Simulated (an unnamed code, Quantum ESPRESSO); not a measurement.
## Li2Se (Fm-3m): third-order response

Which lines does Li2Se (Fm-3m) show in Raman and infrared spectra?

Calculated with Quantum ESPRESSO 8.0 development, patched; DFT LDA, scalar-relativistic, plane waves, PseudoDojo norm-conserving pseudopotentials.

Most raw output is cut from this account.

**1. Set-up**

Symmetry: Fm-3m, No. 225, cubic system. The conventional cell has a = 6.005 Å, b = 6.005 Å, c = 6.005 Å, α = 90.00°, β = 90.00°, γ = 90.00°. Nearest to Li lie 4 Se at 2.60 Å. Nearest to Se lie 8 Li at 2.60 Å. Farther neighbours and most contacts between anions are not listed.

**2. A first look**

A cheap run with smearing and empty bands tells whether the crystal has a gap, which decides between fixed occupations and smearing later on.

probe.in

```
 &control
    calculation='scf',
    prefix='x',
    outdir='./tmp',
    pseudo_dir='./pseudo',
    tprnfor=.true.,
    tstress=.true.,
    verbosity='high',
 /
 &system
    ibrav=0,
    nat=3,
    ntyp=2,
    ecutwfc=78.0,
    occupations='smearing',
    smearing='gaussian',
    degauss=0.01,
 /
 &electrons
    conv_thr=1.0d-07,
    mixing_beta=0.7,
    electron_maxstep=100,
 /
ATOMIC_SPECIES
 Li      6.9400  Li.upf
 Se     78.9710  Se.upf
CELL_PARAMETERS angstrom
    -3.002500000    0.000000000    3.002500000
     0.000000000    3.002500000    3.002500000
    -3.002500000    3.002500000    0.000000000
ATOMIC_POSITIONS crystal
 Li     0.750000000   0.750000000   0.750000000
 Li     0.250000000   0.250000000   0.250000000
 Se     0.000000000   0.000000000   0.000000000
K_POINTS automatic
 6 6 6 0 0 0
```

Started as:

```console
$ OMP_NUM_THREADS=1 mpirun -n 4 pw.x -nk 4 -in probe.in > probe.out
```

Hardware: 4 MPI ranks of Arm Neoverse V2, shared host.

Read from the output:

```
volume per atom   : 18.05 Å³
pressure          : -2.864 GPa
gap on the k-mesh : 2.814 eV
```

A gap of 2.8 eV opens on this mesh, so the crystal is taken as an insulator; the start stands at -2.9 GPa.

**3. Relaxing the cell and atoms**

The harmonic expansion starts where the forces on the atoms vanish, and stress shifts the frequencies, so cell and atoms are relaxed with tight thresholds.

relax.in

```
 &control
    calculation='vc-relax',
    prefix='x',
    outdir='./tmp',
    pseudo_dir='./pseudo',
    tprnfor=.true.,
    tstress=.true.,
    forc_conv_thr=2.0d-05,
    etot_conv_thr=1.0d-07,
    nstep=40,
 /
 &system
    ibrav=0,
    nat=3,
    ntyp=2,
    ecutwfc=78.0,
    occupations='fixed',
    nbnd=13,
 /
 &electrons
    conv_thr=1.0d-11,
    mixing_beta=0.7,
    electron_maxstep=100,
 /
 &ions
 /
 &cell
    press_conv_thr=0.2,
 /
ATOMIC_SPECIES
 Li      6.9400  Li.upf
 Se     78.9710  Se.upf
CELL_PARAMETERS angstrom
    -3.002500000    0.000000000    3.002500000
     0.000000000    3.002500000    3.002500000
    -3.002500000    3.002500000    0.000000000
ATOMIC_POSITIONS crystal
 Li     0.750000000   0.750000000   0.750000000
 Li     0.250000000   0.250000000   0.250000000
 Se     0.000000000   0.000000000   0.000000000
K_POINTS automatic
 6 6 6 0 0 0
```

Started as:

```console
$ OMP_NUM_THREADS=1 mpirun -n 4 pw.x -nk 4 -in relax.in > relax.out
```

The steps of the relaxation:

```csv
step,energy less that of the first step (eV),largest force (eV/Å),pressure (GPa),volume (Å³)
1,0.0000,0.0000,-2.85,54.14
2,-0.0127,0.0000,-2.36,53.35
3,-0.0271,0.0000,-1.60,52.19
4,-0.0377,0.0000,-0.37,50.49
5,-0.0383,0.0000,0.01,49.99
6,-0.0383,0.0000,0.00,50.01
7,-0.0350,0.0000,-0.25,50.01
```

```csv
"conventional cell, symmetrised",before,after,change
a (Å),6.005,5.848,-2.6 %
b (Å),6.005,5.848,-2.6 %
c (Å),6.005,5.848,-2.6 %
volume (Å³/atom),18.05,16.67,-7.6 %
```

Final coordinates:

```
CELL_PARAMETERS angstrom
-2.92420 0.00000 2.92420
0.00000 2.92420 2.92420
-2.92420 2.92420 0.00000
ATOMIC_POSITIONS crystal
Li 0.75000 0.75000 0.75000
Li 0.25000 0.25000 0.25000
Se 0.00000 0.00000 0.00000
```

The last row of the table of steps is pw.x's closing run on a basis chosen anew for the final cell, so its energy can jump.

This step gave:

* volume per atom: 16.67 Å³
* pressure: -0.2470 GPa
* gap on the k-mesh: 2.745 eV

The volume changes by -7.6 % from the cell with which this run began.

**4. Relaxation**

A variable-cell run keeps the plane waves of its start, so its end shows a stress on a fresh basis; a second run from that cell removes it.

Edit relax.in of step 3 so:

```diff
@@ -33,5 +33,5 @@
 CELL_PARAMETERS angstrom
-    -3.002500000    0.000000000    3.002500000
-     0.000000000    3.002500000    3.002500000
-    -3.002500000    3.002500000    0.000000000
+    -2.924203859    0.000000000    2.924203859
+     0.000000000    2.924203859    2.924203859
+    -2.924203859    2.924203859    0.000000000
 ATOMIC_POSITIONS crystal
```

The steps of the relaxation:

| step | energy less that of the first step (eV) | largest force (eV/Å) | pressure (GPa) | volume (Å³) |
| --- | --- | --- | --- | --- |
| 1 | 0.0000 | 0.0000 | -0.25 | 50.01 |
| 2 | -0.0001 | 0.0000 | -0.19 | 49.95 |
| 3 | -0.0002 | 0.0000 | -0.11 | 49.85 |
| 4 | -0.0002 | 0.0000 | 0.00 | 49.73 |
| 5 | -0.0002 | 0.0000 | 0.00 | 49.73 |
| 6 | 0.0003 | 0.0000 | -0.03 | 49.73 |

```csv
"conventional cell, symmetrised",before,after,change
a (Å),5.848,5.838,-0.2 %
b (Å),5.848,5.838,-0.2 %
c (Å),5.848,5.838,-0.2 %
volume (Å³/atom),16.67,16.58,-0.6 %
```

The relaxed structure:

```
CELL_PARAMETERS angstrom
-2.91881 0.00000 2.91881
0.00000 2.91881 2.91881
-2.91881 2.91881 0.00000
ATOMIC_POSITIONS crystal
Li 0.75000 0.75000 0.75000
Li 0.25000 0.25000 0.25000
Se 0.00000 0.00000 0.00000
```

The last row of the table of steps is pw.x's closing run on a basis chosen anew for the final cell, so its energy can jump.

This step gave:

* volume per atom: 16.58 Å³
* pressure: -0.033 GPa
* gap on the k-mesh: 2.740 eV

The volume changes by -0.6 % from the cell with which this run began.

**5. Ground state**

Perturbation theory inherits every error of the wavefunctions, so the threshold is set near the limit of the arithmetic. With a gap, occupations are fixed, which also allows the response to an electric field.

scf.in

```
 &control
    calculation='scf',
    prefix='x',
    outdir='./tmp',
    pseudo_dir='./pseudo',
    tprnfor=.true.,
    tstress=.true.,
 /
 &system
    ibrav=0,
    nat=3,
    ntyp=2,
    ecutwfc=78.0,
    occupations='fixed',
    nbnd=13,
 /
 &electrons
    conv_thr=1.0d-12,
    mixing_beta=0.7,
    electron_maxstep=100,
 /
ATOMIC_SPECIES
 Li      6.9400  Li.upf
 Se     78.9710  Se.upf
CELL_PARAMETERS angstrom
    -2.918808682    0.000000000    2.918808682
     0.000000000    2.918808682    2.918808682
    -2.918808682    2.918808682    0.000000000
ATOMIC_POSITIONS crystal
 Li     0.750000000   0.750000000   0.750000000
 Li     0.250000000   0.250000000   0.250000000
 Se     0.000000000   0.000000000   0.000000000
K_POINTS automatic
 8 8 8 0 0 0
```

Started as:

```console
$ OMP_NUM_THREADS=1 mpirun -n 4 pw.x -nk 4 -in scf.in > scf.out
```

Numbers from this step:

| Property | Result |
| --- | --- |
| pressure | -0.034 GPa |

The cell stands at -0.034 GPa, close enough for phonons.

**6. Zone-centre response**

At q = 0 one unit cell holds all displacements; symmetry groups them into irreducible representations that are solved one by one. The response to a field gives ε∞ and the Born charges, which polar modes need. Third-order response adds the Raman tensors.

ph.in

```
phonons
 &inputph
    prefix='x',
    outdir='./tmp',
    fildyn='g.dyn',
    tr2_ph=1.0d-18,
    epsil=.true.,
    lraman=.true.,
    elop=.true.,
 /
0.000000000000 0.000000000000 0.000000000000
```

Started as:

```console
$ OMP_NUM_THREADS=1 mpirun -n 4 ph.x -nk 4 -in ph.in > ph.out
```

Read from the output:

| Item | Value |
| --- | --- |
| miss of the charge sum rule | 2.20e-4 e |
| largest acoustic frequency at the zone centre before the sum rule | 3.31 cm⁻¹ |
| highest optical zone-centre mode (no LO-TO term) | 367.4 cm⁻¹ |
| lowest optical zone-centre mode | 305.5 cm⁻¹ |
| mean high-frequency dielectric constant | 4.452 |
| largest Born charge in size (third of the trace) | 1.837 e |

Born charge (rows field, columns displacement), before the sum rule (e), principal values of the symmetric part by kind of site:

```
atom  atoms with these values    low  middle   high   mean
 Li1                        2   0.92    0.92   0.92   0.92
 Se3                        1  -1.84   -1.84  -1.84  -1.84
```

In full for Li1:

```
0.92 0.00 0.00
0.00 0.92 0.00
0.00 0.00 0.92
```

High-frequency dielectric tensor:

```
4.45 0.00 0.00
0.00 4.45 0.00
0.00 0.00 4.45
```

The acoustic modes at Γ come out as far as 3.3 cm⁻¹ from zero, where they should vanish, a small numerical error; the Born charges miss their sum rule by 2.2e-4 e, which is good.

**7. Zone-centre analysis**

A rigid shift of the crystal must cost nothing, but grids and finite bases break this; the acoustic sum rule is imposed before the matrix is diagonalised again. With Born charges the intensities follow, and the static dielectric tensor.

dynmat.in

```
 &input
    fildyn='g.dyn',
    asr='simple',
    fileig='dynmat.eig',
    lperm=.true.,
 /
```

Started as:

```console
$ dynmat.x -in dynmat.in > dynmat.out
```

Hardware: 1 thread.

Numbers from this step:

```
mean static dielectric constant : 7.481
```

Unit eigenvectors of the mass-weighted matrix after the sum rule; no LO-TO term. The modes at Γ (shares of kinetic energy by element, %):

```
mode  frequency (cm⁻¹)  symmetry  Li %  Se %
   1               0.0  acoustic    15    85
   2               0.0  acoustic    15    85
   3               0.0  acoustic    15    85
   4             305.5       T1u    85    15
   5             305.5       T1u    85    15
   6             305.5       T1u    85    15
   7             367.4       T2g   100     0
   8             367.4       T2g   100     0
   9             367.4       T2g   100     0
```

Displacements in mode 5 (305.5 cm⁻¹), the largest set to 1:
```
Li1  0.00  0.00  1.00
Li2  0.00  0.00  1.00
Se3  0.00  0.00 -0.18
```

Displacements in mode 9 (367.4 cm⁻¹), the largest set to 1:
```
Li1  0.00  0.00  1.00
Li2  0.00  0.00 -1.00
Se3  0.00  0.00  0.00
```

Degenerate modes summed, no LO-TO term. Lines of the infrared spectrum (strongest = 100):

```csv
position (cm⁻¹),lines merged,label,"IR intensity, relative"
305,3,T1u,100
367,3,T2g,0.0
```

Degenerate modes summed. Lines of the Raman spectrum (strongest = 100):

| position (cm⁻¹) | lines merged | label | Raman activity, relative |
| --- | --- | --- | --- |
| 305 | 3 | T1u | 0.0 |
| 367 | 3 | T2g | 100 |

Static dielectric tensor (ions relaxed, fixed cell):

```
7.48 0.00 0.00
0.00 7.48 0.00
0.00 0.00 7.48
```

The rule moves no optical mode by more than 0.1 cm⁻¹.

**8. Sum rules set otherwise: a sum rule for molecules or wires on a crystal**

This rule also removes rotations, which suits molecules and not a crystal; it is tried to see the harm.

dynmat.in

```
 &input
    fildyn='g.dyn',
    asr='zero-dim',
    fileig='dynmat.eig',
    lperm=.true.,
 /
```

Started as:

```console
$ dynmat.x -in dynmat.in > dynmat.out
```

The program raised no error, yet the settings are not those of a careful run.

The fault: a sum rule for molecules or wires on a crystal; 2 optical modes are projected out to zero frequency, as if they were rotations, and the static dielectric tensor is spoilt.

For a crystal the rule has to be 'simple' or 'crystal'.

Zone-centre frequencies as printed; negative means imaginary. Modes:

```csv
mode,frequency (cm⁻¹)
1,0
2,0
3,0
4,0
5,0
6,305.5
7,364
8,364
9,367.4
```

**9. Sum rules set otherwise (asr crystal)**

The rule can be imposed in more than one way; the choices should agree where the raw error is small.

dynmat.in

```
 &input
    fildyn='g.dyn',
    asr='crystal',
    fileig='dynmat.eig',
    lperm=.true.,
 /
```

Started as:

```console
$ dynmat.x -in dynmat.in > dynmat.out
```

Numbers from this step:

```yaml
mean_static_dielectric_constant: 7.480
```

Zone-centre frequencies as printed; negative means imaginary. Modes:

```
mode  frequency (cm⁻¹)
   1                 0
   2                 0
   3                 0
   4             305.5
   5             305.5
   6             305.5
   7             367.4
   8             367.4
   9             367.4
```

Against the first rule no mode moves by more than 0.1 cm⁻¹.

**10. The LO-TO splitting (1 0 0)**

A longitudinal polar mode sets up a macroscopic field that stiffens it; the term hangs on the direction from which q goes to zero.

dynmat.in

```
 &input
    fildyn='g.dyn',
    asr='simple',
    fileig='dynmat.eig',
    q(1)=1.0,
    q(2)=0.0,
    q(3)=0.0,
 /
```

Started as:

```console
$ dynmat.x -in dynmat.in > dynmat.out
```

This step gave:

| Item | Value |
| --- | --- |
| highest mode moved by the LO-TO term | 396 cm⁻¹ |

Zone-centre frequencies as printed; negative means imaginary. Modes:

```
mode  frequency (cm⁻¹)
   1                 0
   2                 0
   3                 0
   4             305.5
   5             305.5
   6             367.4
   7             367.4
   8             367.4
   9               396
```

The field moves one mode, from 306 to 396 cm⁻¹; the others stay.

**11. The same in the unnamed code**

A second program on the same cell, potentials, cutoff and meshes tests the implementation of the phonon response, not its convergence. Its field response is summed in its own way. Its k mesh is centred on Γ.

This step: DFT LDA, scalar-relativistic, plane waves, PseudoDojo norm-conserving pseudopotentials (unnamed code).

input.yaml

```yaml
crystal:
  lattice:
    - [-2.918808682, 0.0, 2.918808682]
    - [0.0, 2.918808682, 2.918808682]
    - [-2.918808682, 2.918808682, 0.0]
  atoms:
    - { symbol: Li, position: [0.75, 0.75, 0.75] }
    - { symbol: Li, position: [0.25, 0.25, 0.25] }
    - { symbol: Se, position: [0.0, 0.0, 0.0] }
kpoints:
  mp_grid: { grid: [8, 8, 8] }
hamiltonian:
  xc: lda
  pseudopotentials: { kind: nc, accuracy: standard }
scf:
  occupations: { method: fixed }
output:
  eigenvalues: true
basis:
  ecutwfc: 1061.244
phonons:
  method: dfpt
  dielectric: true
  rigid_motions: translations
  raman: true
```

Started as:

```console
$ dft run input.yaml --threads 4 --pin off --max-ram 8192MiB --backend cpu --events-out ev --progress --plain --runs-dir out
```

Wall time 2 min (4 threads); peak memory 1.2 GiB; 7.7 min of CPU time.

Numbers from this step:

| Property | Result |
| --- | --- |
| sum-rule residual before enforcement | 2.45e-4 eV/Å² |
| miss of the charge sum rule | 5.78e-4 e |
| estimated error of the dielectric tensor | 0.01074 |
| estimated error of the Born charges | 0.01756 e |
| mean high-frequency dielectric constant | 4.447 |
| mean static dielectric constant | 7.477 |
| highest mode moved by the LO-TO term | 396.2 cm⁻¹ |

Transverse modes. Infrared lines, with heights relative to the strongest:

```csv
position (cm⁻¹),label,"IR intensity ((D/Å)²/amu), degenerate modes summed, relative"
306,T1u,100
367,T2g,0.0
```

Activity x (w_L - w)^4 (n + 1)/w, 532 nm, 300 K. Lines of the Raman spectrum (strongest = 100):

| position (cm⁻¹) | label | Stokes intensity, strongest 100 |
| --- | --- | --- |
| 306 | T1u | 0.0 |
| 367 | T2g | 100 |

**12. Side by side: QE PseudoDojo and the unnamed code, PseudoDojo**

Numbers from this step:

```yaml
root_mean_square_difference: 0.04 cm⁻¹
largest_difference: 0.04 cm⁻¹
```

Frequencies side by side, by row:

```
q (reciprocal lattice)  mode  QE PseudoDojo (cm⁻¹)  unnamed, PseudoDojo (cm⁻¹)
                 0 0 0     1                     0                          0
                 0 0 0     2                     0                          0
                 0 0 0     3                     0                          0
                 0 0 0     4                 305.5                      305.5
                 0 0 0     5                 305.5                      305.5
                 0 0 0     6                 305.5                      305.5
                 0 0 0     7                 367.4                      367.4
                 0 0 0     8                 367.4                      367.4
                 0 0 0     9                 367.4                      367.4
```

The two runs side by side. Further quantities:

```
                                                                               quantity  QE PseudoDojo  unnamed, PseudoDojo
                                                                                mean ε∞          4.452               4.447
largest Born charge in size (e; the first before, the second after the charge sum rule)          1.837               1.837
                                                       summed IR intensity ((D/Å)²/amu)          19.78               19.79
                                                         summed Raman activity (Å⁴/amu)          25.76               26.44
```

At the zone centre the largest difference (acoustic modes at Γ apart) is 0.01 % of the highest mode; the summed Raman activity differs by 2.6 %.

**13. Outcome**

| Property | Result |
| --- | --- |
| space group after relaxation | Fm-3m |
| volume per atom | 16.6 Å³ |
| gap on the k-mesh | 2.74 eV |
| highest optical zone-centre mode (no LO-TO term) | 367.4 cm⁻¹ |
| lowest optical zone-centre mode | 305.5 cm⁻¹ |
| highest mode moved by the LO-TO term | 396 cm⁻¹ |
| mean high-frequency dielectric constant | 4.45 |
| largest Born charge in size (third of the trace) | 1.84 e |
| mean static dielectric constant | 7.48 |
| imaginary optical modes at the zone centre (no q mesh in this session) | none |
| largest difference from the unnamed code, PseudoDojo | 0.04 cm⁻¹ |

What this shows: The largest Raman activity of Li2Se (Fm-3m) lies at 367 cm⁻¹ and the strongest infrared line at 305 cm⁻¹ (transverse modes). At the LDA level the optical modes of Li2Se (Fm-3m) at the zone centre (no LO-TO term) run from 305 to 367 cm⁻¹. Along the directions run, the highest mode that the macroscopic field moves lies at 396 cm⁻¹. Lattice motion raises the mean dielectric constant from 4.452 to 7.481. The Born charge of Li is 0.9182 e against a formal charge of +1, close to the ionic value. Of the 6 optical modes, 3 are infrared active alone and 3 are Raman active alone; inversion symmetry keeps the two sets apart. QE PseudoDojo and the unnamed code, PseudoDojo agree to 0.04 cm⁻¹ (0.01 % of the highest mode compared) on all solved modes but the acoustic ones at Γ, without the LO-TO term. These are harmonic frequencies at zero temperature: anharmonic shifts and linewidths and thermal expansion are left out. The relaxation ran at 78 Ry, under the 86 Ry recommended for these files; the stress of so short a basis can leave the cell about one per cent too small. The unnamed code warns that the cutoff lies 9 % under the one recommended for these files; agreement at one cutoff is not convergence. The build is a development version in which the Raman tensors of release 7.5 are mended; dynmat.x leaves out the electro-optic term of LO lines.

[Host names and launcher messages were left out of these logs when they were recorded.]

[Logs are printed without paths, hosts, clocks, repeated set-up lines and the standing remarks that a program may print on its own settings, such as how far it seeks lower states.]

[Hosts, paths, dates, database ids (printed as entryN), source tags and the programs' standing remarks are cut or masked in the printed files.]
